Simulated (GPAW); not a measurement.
# Angle-resolved view of the (001) face of hcp Ti (6-atom slab)

How far below the vacuum do the levels of the (001) face of hcp Ti (6-atom slab) lie, and where along the normal do they sit?

Calculated with GPAW 26.7.0; DFT, PBEsol, PAW datasets of GPAW, plane waves, scalar-relativistic.

### 1. Set-up

Symmetry: P6_3/mmc, No. 194, hexagonal system. Conventional cell: a = 2.950 Å, b = 2.950 Å, c = 4.680 Å, α = 90.00°, β = 90.00°, γ = 120.00°. Nearest to Ti lie 12 Ti at 2.89 to 2.95 Å.

Structure file:

```cif
data_structure
_symmetry_space_group_name_H-M 'P6_3/mmc'
_symmetry_Int_Tables_number 194
_cell_length_a 2.9500
_cell_length_b 2.9500
_cell_length_c 4.6800
_cell_angle_alpha 90.000
_cell_angle_beta 90.000
_cell_angle_gamma 120.000
_cell_volume 35.27
loop_
_atom_site_label
_atom_site_type_symbol
_atom_site_symmetry_multiplicity
_atom_site_Wyckoff_symbol
_atom_site_fract_x
_atom_site_fract_y
_atom_site_fract_z
_atom_site_occupancy
Ti1 Ti 2 c 0.66667 0.33333 0.75000 1
```

### 2. The crystal that the slab is cut from

The crystal itself, as given and without relaxation, is the reference for what the surface changes.

Contents of run.py:

```python
import json
import numpy as np
from ase import Atoms
from ase.parallel import paropen
from gpaw import GPAW, PW, FermiDirac, Mixer, MixerDif, setup_paths

setup_paths.insert(0, '.')
atoms = Atoms(['Ti', 'Ti'],
              cell=[[2.95, 0.0, 0.0], [-1.475, 2.554775, 0.0], [0.0, 0.0, 4.68]],
              scaled_positions=[[0.666667, 0.333333, 0.75], [0.333333, 0.666667, 0.25]],
              pbc=(True, True, True))
params = dict(mode=PW(420),
              xc='PBEsol',
              kpts={'size': (12, 12, 6), 'gamma': True},
              occupations=FermiDirac(0.05),
              nbands=-4,
              maxiter=200,
              txt='gs.txt')
atoms.calc = calc = GPAW(**params)
atoms.get_potential_energy()
ef = calc.get_fermi_level()
nk, ns = len(calc.get_ibz_k_points()), calc.get_number_of_spins()
out = dict(free=atoms.get_potential_energy(force_consistent=True), ef=ef, nel=calc.get_number_of_electrons(), cell=atoms.cell[:], frac=atoms.get_scaled_positions(wrap=False),
           eig=[[calc.get_eigenvalues(k, s) for k in range(nk)] for s in range(ns)], forces=atoms.get_forces(apply_constraint=False))
with paropen('out.json', 'w') as f:
    json.dump(out, f, default=lambda a: a.tolist())
```

On the command line:

```sh
$ gpaw-setup -f PBEsol Ti > setup.log
$ OMP_NUM_THREADS=1 mpirun -n 4 gpaw python run.py > run.log
```

Numbers of over 12 decimals in the logs are rounded to 6 here.

What it wrote:

```text
__  _  _
 | _ |_)|_||  |
 |__||  | ||/\| - 26.7.0

units:  Angstrom and eV
cores:  4
OpenMP: True

Versions:

Paths:

Git-hashes:

OMP_NUM_THREADS: 1

Environment variables:
  GPAW_CPUPY:          False
  GPAW_DEBUG:          False
  GPAW_MPI_BACKEND:    cgpaw
  GPAW_MPI_OPTIONS:    None
  GPAW_NO_C_EXTENSION: False
  GPAW_NO_GPU_MPI:     False
  GPAW_TRACE:          False
  GPAW_USE_GPUS:       False

Input parameters:
  mode=PW(ecut=420.0),
  kpts=MonkhorstPack(size=(12, 12, 6), gamma=True),
  maxiter=200,
  nbands=-4,
  occupations=Occupations(name='fermi-dirac', width=0.05, fixmagmom=False),
  xc=XC(name='PBEsol')

Diagonalizing LCAO Hamiltonian
Converting LCAO to pw mode

          Ti

        Ti

Atoms  # Å, Bohr magnetons
|   | symbol |         x |        y |        z |    initial magnetic moments |
|---|--------|-----------|----------|----------|-----------------------------|
| 0 |     Ti |  1.475001 | 0.851591 | 3.510000 | ( 0.0000,  0.0000,  0.0000) |
| 1 |     Ti | -0.000001 | 1.703184 | 1.170000 | ( 0.0000,  0.0000,  0.0000) |

Unit cell  # Å
| periodic |         x |        y |        z |  lengths |     angles |
|----------|-----------|----------|----------|----------|------------|
|      yes |  2.950000 | 0.000000 | 0.000000 | 2.950000 |  90.000000 |
|      yes | -1.475000 | 2.554775 | 0.000000 | 2.950000 |  90.000000 |
|      yes |  0.000000 | 0.000000 | 4.680000 | 4.680000 | 119.999999 |

Number of symmetries: 2
Symmetry operations  # r_c * U_cc + t_c -> r_c
|   | kind |            matrix            |
|---|------|------------------------------|
| 0 |  E   |  1, 0, 0,  0, 1, 0,  0, 0, 1 |
| 1 |  i   | -1, 0, 0,  0,-1, 0,  0, 0,-1 |

BZ-sampling:
  Number of BZ points: 864
  Number of IBZ points: 436

  Monkhorst-Pack size: [12, 12, 6]
  Monkhorst-Pack shift: [0.041667, 0.041667, 0.083333]

K-points  # in reciprocal-cell coordinates
|     |                                coordinates |     weight |
|-----|--------------------------------------------|------------|
|   0 | ( -0.00000000,  -0.00000000,   0.00000000) | 0.00115741 |
|   1 | ( -0.00000000,  -0.00000000,   0.16666667) | 0.00231481 |
|   2 | ( -0.00000000,  -0.00000000,   0.33333333) | 0.00231481 |
|   3 | ( -0.00000000,  -0.00000000,   0.50000000) | 0.00115741 |
|   4 | ( -0.00000000,   0.08333333,  -0.33333333) | 0.00231481 |
|   5 | ( -0.00000000,   0.08333333,  -0.16666667) | 0.00231481 |
|   6 | ( -0.00000000,   0.08333333,   0.00000000) | 0.00231481 |
|   7 | ( -0.00000000,   0.08333333,   0.16666667) | 0.00231481 |
|   8 | ( -0.00000000,   0.08333333,   0.33333333) | 0.00231481 |
|   9 | ( -0.00000000,   0.08333333,   0.50000000) | 0.00231481 |
| ... |                                            |            |
| 435 | (  0.50000000,   0.50000000,   0.50000000) | 0.00115741 |

Plane wave coefficients: 708
Cutoff: 420.0 eV

Spin-components: 1 (collinear spins)
Bands:           16
Projectors:      12
Spin-degeneracy: 2
Datatype:        complex128

  Storage: CPU
  Wave functions: 76_680_192 bytes (19_170_048 per core)
  Projectors: 81_472_704 bytes (20_368_176 per core)

Parallelization:
  kpt:    4
  domain: 1
  band:   1

Density:
  Valence electrons: 24.0
  Components: 1
  Grid points: [14 14 24]
  Charge: 0.0  # |e|

Potential:
  Grid points: [14 14 24]

species:
  Ti:
    name:    Titanium
    Z:       22.0
    valence: 12
    core:    10
    charge:  0.0  # [|e|]
    compensation charges:
      type: gauss
      rc: 0.38  # [Å]
      lmax: 2
    cutoffs:
      filter: 2.23  # [Å]
      core: 1.02  # [Å]
    projectors
    | kind |    occ | energy [eV] | rcut [Å] |
    |------|--------|-------------|----------|
    |   3s |  2.000 |     -62.441 |    1.270 |
    |   4s |  2.000 |      -4.477 |    1.270 |
    |   3p |  6.000 |     -38.776 |    1.058 |
    |   4p |  0.000 |      -1.449 |    1.058 |
    |   3d |  2.000 |      -4.275 |    1.058 |
    |    d |        |      22.937 |    1.058 |

    Using partial waves for Ti as LCAO basis

Reference energy: -46395.495296  # eV

eigensolver:
  PPCG
  Converge bands: occupied
  niter=2

density mixing:
  MSR1-Mixer
  Pratt-step length: 0.05
  Maximum mixing coefficient: 0.75
  Old densities: 10
  SVD Regularization: 0.005
  Good broyden scale: 1.0
  Trust region scale: 1.0
  Backstep threshold: 4.0
  History deletion threshold: 6.0
  Fourier metric: weight=20.0, sigma=0.015

occupation numbers:
  Fermi-Dirac:
    width: 0.0500  # eV

poisson solver:
  ecut: 3360.0  # eV

xc functional:
  name: PBEsol with 2 nearest neighbor stencil

Initialization done in: 1.573 s

convergence criteria:
- Maximum [total energy] change in last 3 cyles: 0.0005 eV / valence electron
- Maximum integral of absolute [dens]ity change: 0.0001 electrons / valence electron
- Maximum integral of absolute [eigenst]ate change: 4e-08 eV^2 / valence electron
maximum number of iterations: 200

SCF iterations
|iter     |     time |      energy | eigst |  dens |
|---------|----------|-------------|-------|-------|
|iter:   1|       0s |  -14.765629 | -0.16 |       |
|iter:   2|       0s |  -14.643896 | -2.10 | -1.21 |
|iter:   3|       1s |  -14.229175 | -0.58 | -1.25 |
|iter:   4|       2s |  -14.229696 | -2.51 | -1.97 |
|iter:   5|       2s |  -14.231559c| -3.28 | -2.27 |
|iter:   6|       3s |  -14.231588c| -4.38 | -3.39 |
|iter:   7|       4s |  -14.231605c| -4.96 | -3.75 |
|iter:   8|       4s |  -14.231608c| -5.43 | -4.50c|
|iter:   9|       5s |  -14.231609c| -5.73 | -4.93c|
|iter:  10|       6s |  -14.231610c| -6.07 | -5.61c|
|iter:  11|       6s |  -14.231611c| -6.31 | -5.85c|
|iter:  12|       7s |  -14.231611c| -6.64 | -6.21c|
|iter:  13|       7s |  -14.231611c| -6.87 | -6.40c|
|iter:  14|       7s |  -14.231611c| -7.24 | -6.30c|
|iter:  15|       8s |  -14.231611c| -7.49c| -6.93c|

Converged in 15 steps
SCF loop duration: 8.586 s (0.572 s/step)
Energy contributions relative to reference atoms: (reference = -46395.495296)

Energy contributions:
  Kinetic:           8.001548
  Coulomb:          -8.411281
  Zero:              0.082350
  External:          0.000000
  Xc:              -13.895007
  Entropy:          -0.018443
  Spinorbit:         0.000000
  ----------------------------
  Free energy:     -14.240833
  Extrapolated:    -14.231611

dipole moment: (0.000000, 0.000000, 0.000000)  # |e|*Ang

Fermi level: 8.264
Eigenvalues  # (at kpt = [-0.000, -0.000, 0.000])
| band index |      eig [eV] | occ [0-2] |
|------------|---------------|-----------|
|          0 |       -48.375 |     2.000 |
|        ... |               |           |
|          2 |       -25.073 |     2.000 |
|          3 |       -24.450 |     2.000 |
|          4 |       -24.450 |     2.000 |
|          5 |       -24.389 |     2.000 |
|          6 |       -24.353 |     2.000 |
|          7 |       -24.353 |     2.000 |
|          8 |         2.091 |     2.000 |
|          9 |         5.598 |     2.000 |
|         10 |         8.958 |     0.000 |
|         11 |         9.023 |     0.000 |
|         12 |         9.023 |     0.000 |
|         13 |         9.129 |     0.000 |
|         14 |         9.512 |     0.000 |
|         15 |         9.512 |     0.000 |

No gap
No difference between direct/indirect transitions

Forces  # eV/Ang
|        x |        y |        z |
|----------|----------|----------|
| -0.00003 |  0.00002 |  0.00000 |  # Ti   0
|  0.00003 | -0.00002 | -0.00000 |  # Ti   1

Force computation time: 0.050  # s

timing:  # [seconds]
  Total:  10.236  # ━━━━━━━━━━━━━━━━━━━━━━━━━━━━━━━━━━━━━━━━━━━━━━━━━━━━━━━━━
  Init:    1.362  # ━━━━━━━╸
  SCF:     8.586  # ━━━━━━━━━━━━━━━━━━━━━━━━━━━━━━━━━━━━━━━━━━━━━━━━
  Forces:  0.050  # ╸

Max RSS: 199.535  # MiB
```

Wall time 11 s (4 MPI ranks of AMD EPYC 9R45, shared host); 45 s of CPU time.

This step gave:

* free energy: -14.24 eV
* Fermi energy: 8.264 eV

(Part 1 of 4 ends here.)

[Logs are printed without paths, hosts, clocks, repeated set-up lines and the standing remarks that a program may print on its own settings, such as how far it seeks lower states.]

[Hosts, paths, dates, database ids (printed as entryN), source tags and the programs' standing remarks are cut or masked in the printed files.]

[Maps of the electrostatic potential energy from the unnamed code leave out the sawtooth potential of an applied field or a dipole correction, so their vacuum need not be flat; work functions include it.]
